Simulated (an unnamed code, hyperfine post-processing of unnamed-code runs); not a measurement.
# Hyperfine shifts in LiFeP2O7 from spin-polarised DFT, part 2 of 2

How far does Fe shift the 7Li, 31P and 17O resonances of LiFeP2O7 at 330 K?

DFT, PBEsol+U, plane-wave PAW, default files, collinear spin, scalar-relativistic.

So far, absolute magnetization (μB): step 2 (all moments parallel) 10.0.

**3. Reversing single moments**

Above the ordering point the moments are not free: their couplings set the Weiss constant, which scales every shift. Reversing one ion measures these couplings, and shows at once how much of each shift that ion sends.

File input.yaml:

```yaml
crystal:
  lattice:
    - [3.273295, -4.169542, 0.0]
    - [3.273295, 4.169542, 0.0]
    - [-2.16821, 0.0, 8.814753]
  atoms:
    - { symbol: Fe, position: [0.6858337608, 0.3284926953, 0.4974806272], spin: -3.9 }
    - { symbol: Fe, position: [0.3284926953, 0.6858337608, 0.9974806272], spin: 3.9 }
    - { symbol: P, position: [0.7896923604, 0.7843981263, 0.7970458751] }
    - { symbol: P, position: [0.2084768525, 0.2268363018, 0.7004022653] }
    - { symbol: P, position: [0.2268363018, 0.2084768525, 0.2004022653] }
    - { symbol: P, position: [0.7843981263, 0.7896923604, 0.2970458751] }
    - { symbol: O, position: [0.391493159, 0.0636633161, 0.1094891727] }
    - { symbol: O, position: [0.6113638682, 0.8999143369, 0.8909824587] }
    - { symbol: O, position: [0.3703424253, 0.3794470237, 0.85653518] }
    - { symbol: O, position: [0.6570218413, 0.9706090845, 0.3909231178] }
    - { symbol: O, position: [0.0215255691, 0.9660854399, 0.240231306] }
    - { symbol: O, position: [0.6045547936, 0.627383666, 0.1481156092] }
    - { symbol: O, position: [0.8999143369, 0.6113638682, 0.3909824587] }
    - { symbol: O, position: [0.0636633161, 0.391493159, 0.6094891727] }
    - { symbol: O, position: [0.0820620558, 0.367457456, 0.108151088] }
    - { symbol: O, position: [0.367457456, 0.0820620558, 0.608151088] }
    - { symbol: O, position: [0.627383666, 0.6045547936, 0.6481156092] }
    - { symbol: O, position: [0.9706090845, 0.6570218413, 0.8909231178] }
    - { symbol: O, position: [0.9660854399, 0.0215255691, 0.740231306] }
    - { symbol: O, position: [0.3794470237, 0.3703424253, 0.35653518] }
    - { symbol: Li, position: [0.2828628707, 0.6804859969, 0.5106442999] }
    - { symbol: Li, position: [0.6804859969, 0.2828628707, 0.0106442999] }
magnetization:
  spin_polarized: true
kpoints:
  mp_grid: { grid: [4, 4, 3] }
scf:
  lower_state_search: "off"
  occupations: { method: fermi_dirac, width: 0.02 }
hamiltonian:
  xc: pbesol
  hubbard: [{ species: Fe, l: d, u_eff: 4 }]
output:
  efg:
    contact_densities: true
    quadrupole_moments_barn: { O: -0.02558, Li: -0.0401 }
  forces: false
```

Run with:

```bash
dft run input.yaml --threads 8 --pin off --max-ram 16384MiB --backend cpu --events-out ev --progress --plain --runs-dir out
```

What it wrote:

```text
[a pick of lines, long numbers rounded; other set-up, energy and force rows are left out]
[...]
atom   1  Fe V_zz =    +6.781337   η = 0.4195   by run symmetry: allowed
[...]
atom   2  Fe V_zz =    +6.781332   η = 0.4195   by run symmetry: allowed
[...]
atom   3  P  V_zz =    +5.362137   η = 0.0672   by run symmetry: allowed
[...]
atom   4  P  V_zz =    +6.511513   η = 0.2044   by run symmetry: allowed
[...]
atom   5  P  V_zz =    +6.511510   η = 0.2044   by run symmetry: allowed
[...]
atom   6  P  V_zz =    +5.362144   η = 0.0672   by run symmetry: allowed
[...]
atom   7  O  V_zz =    +9.760333   η = 0.3963   by run symmetry: allowed   C_q = -6.0370 MHz
[...]
atom   8  O  V_zz =    +9.347830   η = 0.4416   by run symmetry: allowed   C_q = -5.7818 MHz
[...]
atom   9  O  V_zz =    +9.706325   η = 0.4754   by run symmetry: allowed   C_q = -6.0036 MHz
[...]
atom  12  O  V_zz =    +9.798162   η = 0.4248   by run symmetry: allowed   C_q = -6.0604 MHz
[...]
atom  13  O  V_zz =    +9.347823   η = 0.4416   by run symmetry: allowed   C_q = -5.7818 MHz
[...]
atom  14  O  V_zz =    +9.760327   η = 0.3963   by run symmetry: allowed   C_q = -6.0370 MHz
[...]
atom  15  O  V_zz =    +8.927900   η = 0.5368   by run symmetry: allowed   C_q = -5.5221 MHz
[...]
atom  16  O  V_zz =    +8.927893   η = 0.5368   by run symmetry: allowed   C_q = -5.5221 MHz
[...]
atom  17  O  V_zz =    +9.798153   η = 0.4248   by run symmetry: allowed   C_q = -6.0604 MHz
[...]
atom  18  O  V_zz =   +10.160755   η = 0.2473   by run symmetry: allowed   C_q = -6.2846 MHz
[...]
atom  19  O  V_zz =   +15.135600   η = 0.1047   by run symmetry: allowed   C_q = -9.3617 MHz
[...]
atom  20  O  V_zz =    +9.706311   η = 0.4754   by run symmetry: allowed   C_q = -6.0036 MHz
[...]
atom  21  Li V_zz =    +0.098329   η = 0.8002   by run symmetry: allowed   C_q = -0.0953 MHz
[...]
atom  22  Li V_zz =    +0.098330   η = 0.8002   by run symmetry: allowed   C_q = -0.0953 MHz
[...]
Occupation matrices written to <dir>
```

Elapsed: 29 s, on 8 threads of Arm Neoverse V1, shared host; peak memory 1.9 GiB; 3.7 min of CPU time.

The parallel state has -20122.2634 eV at zero smearing. Each flip reverses one ion with all its periodic images. It gives an energy and, by half the change of the contact field, the share of that set of ions in each shift at 330 K (ppm; atoms of one site can get unlike shares):

```
atom reversed  energy (eV)  change (meV)        Li         P(1)         P(2)         O(1)         O(2)         O(3)         O(4)
          Fe1  -20122.2820         -18.6  56 / 175  4940 / 9560  4180 / 4600  233 / 24500  760 / 22600  437 / 25400  288 / 28200
```

In mean-field theory Θ = ΔE (S + 1) / (6 S k_B): Θ = -50 K. Couplings between an ion and its own images are missing, and in this cell images lie no farther than 1.2 times the shortest distance between magnetic ions, so couplings that may matter are lost and this Θ is not relied on. Θ = 0 is used for the shifts.

**4. Cost against result**

Spin transfer to the ligands hangs on how far the functional delocalises the open shell, so other levels show how much the fields depend on it.

Contact fields (T) with all moments parallel; times on 8 threads of Arm Neoverse V1, shared host. Each level takes the cutoff that its files ask for.

```
            level  moment (μB)  time      Li  P(1)  P(2)  O(1)  O(2)  O(3)
PBEsol +U Fe 4 eV        10.00  30 s  0.0488  3.05  1.85  5.21  4.91  5.44
PBEsol +U Fe 3 eV        10.00  25 s  0.0518  3.16  1.91  5.41  5.11  5.64
r2SCAN +U Fe 2 eV        10.00  43 s  0.0302  2.99  1.72  6.10  5.87  6.48
```

**5. Shifts at temperature**

The shift is δ = B · g μB (S + 1) / (3 k_B (T − Θ)) with g = 2; at 330 K and Θ = 0 K one tesla gives 4749 ppm. The anisotropy is a sum over point dipoles on the Fe ions, scaled alike; on atoms bound to Fe, spin in their own p shell adds an anisotropy that this leaves out.

```
site  nucleus  δ_iso (ppm)  with the calculated Θ  reduced anisotropy (ppm)  asymmetry
  Li      7Li          232                    201                     -1100       0.62
P(1)      31P        14500                  12600                      -656       0.60
P(2)      31P         8780                   7620                      -633       0.32
O(1)      17O        24700                  21500                      5280       0.20
O(2)      17O        23300                  20300                      4470       0.06
O(3)      17O        25800                  22400                      5290       0.08
O(4)      17O        28500                  24700                      5900       0.15
O(5)      17O         4000                   3470                     -1020       0.80
O(6)      17O        27100                  23500                      5640       0.04
O(7)      17O        13800                  12000                      3190       0.09
```

The reduced anisotropy is δ_zz − δ_iso, with zz the principal value farthest from δ_iso. The Weiss constant adds its own doubt: exchange couplings from semilocal functionals with a U can miss even their sign, and a Θ lower by 100 K would lower every shift by 23 %.

7Li MAS at 4.7 T (77.8 MHz), 40 kHz, 330 K; contact and dipolar shift alone, no orbital or quadrupolar part; lines under 1.5 % of the strongest are left out. NMR lines, with heights relative to the strongest:

```
position (ppm)      label  intensity
       -1310.9      Li -3        2.4
        -796.6      Li -2         14
        -282.3      Li -1         36
         231.9  Li centre        100
         746.2      Li +1         52
        1260.5      Li +2        8.3
```

31P MAS at 4.7 T (81.1 MHz), 40 kHz, 330 K; contact and dipolar shift alone, no orbital or quadrupolar part; lines under 1.5 % of the strongest are left out. NMR lines, with heights relative to the strongest:

```
position (ppm)        label  intensity
        7793.3      P(2) -2        3.0
        8286.7      P(2) -1         10
        8780.0  P(2) centre        100
        9273.3      P(2) +1         14
       13515.7      P(1) -2        3.1
       14009.0      P(1) -1         12
       14502.4  P(1) centre         96
       14995.7      P(1) +1         15
       15489.0      P(1) +2        1.7
```

**6. What came out**

```
spin of Fe                                   : 2.50
Weiss constant, mean field (rough, not used) : -50 K
7Li contact shift at 330 K, Θ = 0 K          : 232 ppm
31P contact shift at 330 K, Θ = 0 K          : 14500, 8780 ppm
17O contact shift at 330 K, Θ = 0 K          : 24700, 23300, 25800, 28500, 4000, 27100, 13800 ppm
```

**Reading.** At 330 K the Fe moments shift 7Li on Li by 232 ppm, 31P on P(1) by 14500 ppm, 31P on P(2) by 8780 ppm, 17O on O(1) by 24700 ppm, 17O on O(2) by 23300 ppm and 17O on O(3) by 25800 ppm, scaled with a pure Curie law. No measured Weiss constant is at hand, and the one from single flips is too rough to scale with, so the shifts are given for a pure Curie law; each 30 K of Θ would move them by about 9 %. The calculated Θ of -50 K would multiply them by 0.87. Over the levels shown that keep the moment, the field at Li runs from 0.0302 T (r2SCAN +U Fe 2 eV) to 0.0518 T (PBEsol +U Fe 3 eV). 1 further run of this session (trial settings, or flips that did not finish) is not shown. All this holds only well above the ordering temperature and the strongest exchange, neither of which is computed. The orbital (chemical) shift and the pseudocontact shift from g anisotropy are not included. For anions bound to the magnetic ion the point-dipole anisotropy lacks the spin in their own p orbitals, and their lines are broad and relax fast. On O(5) and O(7) total and valence fields differ by over a quarter of the total (by up to 0.28 times the total); that core part hangs on the functional and on the program's treatment of the cores, and where it exceeds the total neither size nor sign of the shift is settled. The dipole sum is for a spherical crystallite; bulk susceptibility, which broadens real lines, and quadrupolar couplings are left out.

[Logs are printed without paths, hosts, clocks, repeated set-up lines and the standing remarks that a program may print on its own settings, such as how far it seeks lower states.]

[Hosts, paths, dates, database ids (printed as entryN), source tags and the programs' standing remarks are cut or masked in the printed files.]
